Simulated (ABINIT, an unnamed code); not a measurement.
# Do two plane-wave codes agree on Sr2H6Ru (Fm-3m)?, part 3 of 3

Aim: repeat a many-body step on Sr2H6Ru (Fm-3m) in a second program.

ABINIT 10.8.3 and the unnamed code; LDA and many-body steps on it, plane waves. Known limits of the many-body steps: not at the basis limit; no spin polarisation; d states lean on the start; no spin-orbit coupling; coarse k mesh.

So far. Step 6 (ABINIT, norm-conserving, contour deformation): Against G0W0 in ABINIT (2×2×2 mesh, 93 bands, screening to 114.3 eV, Godby-Needs plasmon pole), the gap moves by −0.033 eV. Step 7 (unnamed code, norm-conserving, Godby-Needs plasmon pole): Against G0W0 in ABINIT (2×2×2 mesh, 93 bands, screening to 114.3 eV, Godby-Needs plasmon pole), the gap moves by +0.086 eV.

### Step 8. The unnamed code, PAW, contour deformation

This step: G0W0 on LDA, plane waves, PAW.

input.yaml reads:

```yaml
crystal:
  lattice:
    - [0.0, 3.8, 3.8]
    - [3.8, 0.0, 3.8]
    - [3.8, 3.8, 0.0]
  atoms:
    - { symbol: Sr, position: [0.25, 0.25, 0.25] }
    - { symbol: Sr, position: [0.75, 0.75, 0.75] }
    - { symbol: H, position: [0.777, 0.223, 0.223] }
    - { symbol: H, position: [0.223, 0.777, 0.223] }
    - { symbol: H, position: [0.223, 0.777, 0.777] }
    - { symbol: H, position: [0.777, 0.223, 0.777] }
    - { symbol: H, position: [0.223, 0.223, 0.777] }
    - { symbol: H, position: [0.777, 0.777, 0.223] }
    - { symbol: Ru, position: [0.0, 0.0, 0.0] }
kpoints:
  mp_grid: { grid: [2, 2, 2] }
hamiltonian:
  xc: lda
scf:
  occupations: { method: fixed }
gw:
  n_empty_bands: 72
  ecut_chi: 114.29
  qp_bands: [v2, c2]
  qp_kpoints: [[0.0, 0.0, 0.0], [0.5, 0.5, 0.0]]
  screening: { model: contour_deformation }
```

Launch:

```bash
$ dft run input.yaml --threads 4 --pin off --max-ram 5529MiB --backend cpu --events-out ev --progress --plain --runs-dir out
```

Numbers of over 12 decimals in the logs are rounded to 6 here.

Log:

```text
[...]
Crystal: 9 atoms, lattice volume = 109.744 Å³
Basis set: ecut = 420 eV, 2109 PW (Γ)
Bands: 30, of which v1, the nominal top of the filled ones, is band 21 counted from 1 (20 counted from 0)
Symmetry: 48 space group operations
[...]
k-points: 3 of 8
[...]
SCF iter   1: F=—  HF=-12746.408825 eV  |F-HF|=—  |Δ(HF+E_count)|=         —  Δρ=1.02e-2  dr2=8.48e-2  ethr=1.77e-3  ⟨swp⟩=5.3  Hψ=424  notcnv=0  defer=14
[...]
SCF iter   7: F=-12746.382557 eV  HF=-12746.382557 eV  |F-HF|=2.48e-9  |Δ(HF+E_count)|=   1.00e-7  Δρ=3.52e-6  dr2=8.45e-9  ethr=2.38e-10  ⟨swp⟩=14.7  Hψ=548  notcnv=0
SCF 1 converged in 7 iterations: F = -12746.382557 eV  dr2 = 8.45e-9
[...]
NSCF: frozen V_eff on 3 k-points
G₀W₀ screening: q 1/3
[... further progress lines ...]
[...]
SCF converged after 7 iterations
Free energy (F): -12746.382557 eV
[...]
Internal energy: -12746.382557 eV  (E = F + TS)
E sigma→0 (E₀):  -12746.382557 eV
Fermi energy:    6.342585 eV
[...]
--- Band table (eV) ---
  k-point 0: bands = [... 17 lower, 4.2917, 6.3426, 6.3426, 6.3426, 10.0793, 10.0793, 11.0621, 13.7629, ... 5 higher]
  k-point 1: bands = [... 17 lower, 5.0425, 6.0293, 6.2605, 6.2605, 10.1364, 10.1364, 10.4179, 11.2588, ... 5 higher]
  k-point 2: bands = [... 17 lower, 5.0390, 5.7327, 6.2821, 6.2821, 8.4525, 9.7552, 10.4677, 11.2198, ... 5 higher]
--- G₀W₀: contour deformation, 6 samples at zero and on the imaginary axis and 1 off it, 8 q-points, 72 empty bands' worth ---
[...]
0    20      6.3426   -25.3537     4.0274   -21.6251  0.7356     6.6398     6.6414  root
     0    21      6.3426   -25.3537     4.0274   -21.6251  0.7356     6.6398     6.6414  root
     0    22     10.0793    -9.9435    -4.2812   -15.9081  0.7831    11.8246    11.7627  root
     0    23     10.0793    -9.9435    -4.2812   -15.9081  0.7831    11.8246    11.7627  root
     2    20      6.2821   -25.0376     3.9939   -21.3561  0.7348     6.5926     6.5944  root
     2    21      6.2821   -25.0376     3.9939   -21.3561  0.7348     6.5926     6.5944  root
     2    22      8.4525   -10.6891    -3.5733   -15.7029  0.7908     9.9255     9.8929  root
     2    23      9.7552    -5.5808    -4.1189   -11.0639  0.8056    11.1522    11.1194  root
```

Wall time 5.4 s (4 threads of AMD EPYC 7571, shared host); peak memory 0.39 GiB; 16 s of CPU time.

Numbers from this step:

```
G0W0 gap on the points computed : 3.252 eV
starting gap on the mesh        : 2.110 eV
Z at the valence top            : 0.7356
Z at the conduction bottom      : 0.7908
k of the valence top            : 0, 0, 0
k of the conduction bottom      : 0, -0.5, -0.5
gap by the linearised equation  : 3.286 eV
```

Against G0W0 in ABINIT (2×2×2 mesh, 93 bands, screening to 114.3 eV, contour deformation), the gap moves by +0.028 eV.

### Step 9. The unnamed code, norm-conserving, contour deformation

This step: G0W0 on LDA, plane waves, norm-conserving pseudopotentials.

Changes to input.yaml since step 8:

```diff
@@ -19,2 +19,3 @@
   xc: lda
+  pseudopotentials: { kind: nc, accuracy: standard }
 scf:
@@ -27 +28,4 @@
   screening: { model: contour_deformation }
+  pair_densities: pseudo
+basis:
+  ecutwfc: 1088.46
```

Log:

```text
[...]
Crystal: 9 atoms, lattice volume = 109.744 Å³
Basis set: ecut = 1088.46 eV, 8873 PW (Γ)
Bands: 30, of which v1, the nominal top of the filled ones, is band 21 counted from 1 (20 counted from 0)
Symmetry: 48 space group operations
[...]
k-points: 3 of 8
[...]
0    22     10.1619    -8.1443    -4.1697   -13.8436  0.7834    11.7397    11.6915  root
     0    23     10.1619    -8.1443    -4.1697   -13.8436  0.7834    11.7397    11.6915  root
     2    20      6.3660   -22.5059     4.1178   -18.4942  0.7353     6.4719     6.4721  root
     2    21      6.3660   -22.5059     4.1178   -18.4942  0.7353     6.4719     6.4721  root
     2    22      8.5328    -8.9191    -3.4752   -13.6765  0.7912     9.8398     9.8151  root
     2    23      9.8410    -4.7723    -4.0721   -10.1398  0.8056    11.1654    11.1363  root
[key lines of the parts left out:]
SCF converged after 11 iterations
Free energy (F): -4716.486892 eV
Fermi energy:    6.426022 eV
```

Wall time 11 s (4 threads); peak memory 0.61 GiB.

Numbers from this step:

* G0W0 gap on the points computed: 3.308 eV
* starting gap on the mesh: 2.107 eV
* k of the valence top: 0, 0, 0
* k of the conduction bottom: 0, -0.5, -0.5
* gap by the linearised equation: 3.333 eV

Against G0W0 in ABINIT (2×2×2 mesh, 93 bands, screening to 114.3 eV, contour deformation), the gap moves by +0.084 eV.

### Step 10. The runs together

Times are wall times on the hardware named with each run, good to a factor of about two. A run's time includes the screening step that it read.

```tsv
run	mesh	bands	screening cutoff (eV)	DFT gap (eV)	gap on the mesh (eV)	direct (eV)	ε∞ used	time
ABINIT, norm-conserving, Godby-Needs plasmon pole	2×2×2	93	114.3	2.093	3.257	3.293	4.59	-
ABINIT, norm-conserving, contour deformation	2×2×2	93	114.3	2.093	3.224	3.259	4.62	-
unnamed code, norm-conserving, Godby-Needs plasmon pole	2×2×2	93	114.29	2.107	3.343	-	4.60	11 s
unnamed code, PAW, contour deformation	2×2×2	93	114.29	2.110	3.252	-	4.60	5.4 s
unnamed code, norm-conserving, contour deformation	2×2×2	93	114.29	2.107	3.308	-	4.60	11 s
```

### Step 11. What came out

```
ABINIT, norm-conserving, Godby-Needs plasmon pole : 3.257 eV
ABINIT, norm-conserving, contour deformation      : 3.224 eV
unnamed code, norm-conserving, Godby-Needs plasmon pole : 3.343 eV
unnamed code, PAW, contour deformation                  : 3.252 eV
unnamed code, norm-conserving, contour deformation      : 3.308 eV
known limits                                      : not at the basis limit; no spin polarisation; d states lean on the start; no spin-orbit coupling; coarse k mesh
```

**Reading.** The unnamed code, norm-conserving, Godby-Needs plasmon pole lies +0.086 eV from ABINIT, norm-conserving, Godby-Needs plasmon pole; the starts differ by +0.013 eV and the shifts by +0.073 eV. The unnamed code solves the quasiparticle equation for its root while ABINIT linearises it; linearised, the unnamed code gives 3.354 eV, +0.097 eV from ABINIT. The unnamed code, PAW, contour deformation lies +0.028 eV from ABINIT, norm-conserving, contour deformation; the starts differ by +0.017 eV and the shifts by +0.011 eV. The unnamed code solves the quasiparticle equation for its root while ABINIT linearises it; linearised, the unnamed code gives 3.286 eV, +0.062 eV from ABINIT. The unnamed code, norm-conserving, contour deformation lies +0.084 eV from ABINIT, norm-conserving, contour deformation; the starts differ by +0.013 eV and the shifts by +0.070 eV. The unnamed code solves the quasiparticle equation for its root while ABINIT linearises it; linearised, the unnamed code gives 3.333 eV, +0.109 eV from ABINIT. Rows with PAW differ in potentials and in the treatment of core-valence exchange; only pairs with norm-conserving files and the same frequency model test the programs themselves. The unnamed code builds its density on the GW mesh itself and its time holds the whole chain; ABINIT read a density from a denser mesh. Bands and cutoff are finite, so the gap is not at the basis limit. The miss can reach some tenths of an eV and take either sign; the mesh is an error of its own. In the G0W0 runs levels were corrected at 2 k points alone, so a gap called «on the mesh» is the least over those, and an edge elsewhere would be missed. The 2×2×2 mesh is coarse for this cell (its supercell is 11 Å along the shortest edge). The RPA ε∞ on it, from the LDA start, is 4.60; such meshes misread the long-range screening, most where the gap is narrow. The runs have no spin polarisation. For a closed low-spin shell that is the natural state; where a d or f shell is open it is a constraint, and the gap is then not the crystal's own. With d states at the gap, one-shot GW leans hard on its start. The many-body steps are scalar-relativistic: spin-orbit coupling is not in them.

[Paths, hosts, dates, memory and timing lines, banners, echoed tables and standing remarks are left out of the program output.]

[Logs are printed without paths, hosts, clocks, repeated set-up lines and the standing remarks that a program may print on its own settings, such as how far it seeks lower states.]

[Runs of the session that timed out or met a known fault of the program may be left out.]

[Hosts, paths, dates, database ids (printed as entryN), source tags and the programs' standing remarks are cut or masked in the printed files.]

[G0W0 gaps are taken among the corrected bands and points alone; a level outside them can change the order at an edge.]

[Where the unnamed code stands beside ABINIT at settings called matched, ABINIT's density can come from a denser mesh and the files from another edition; pairs whose starting gaps differed by over 0.03 eV were left out, so agreement reads better than it is.]
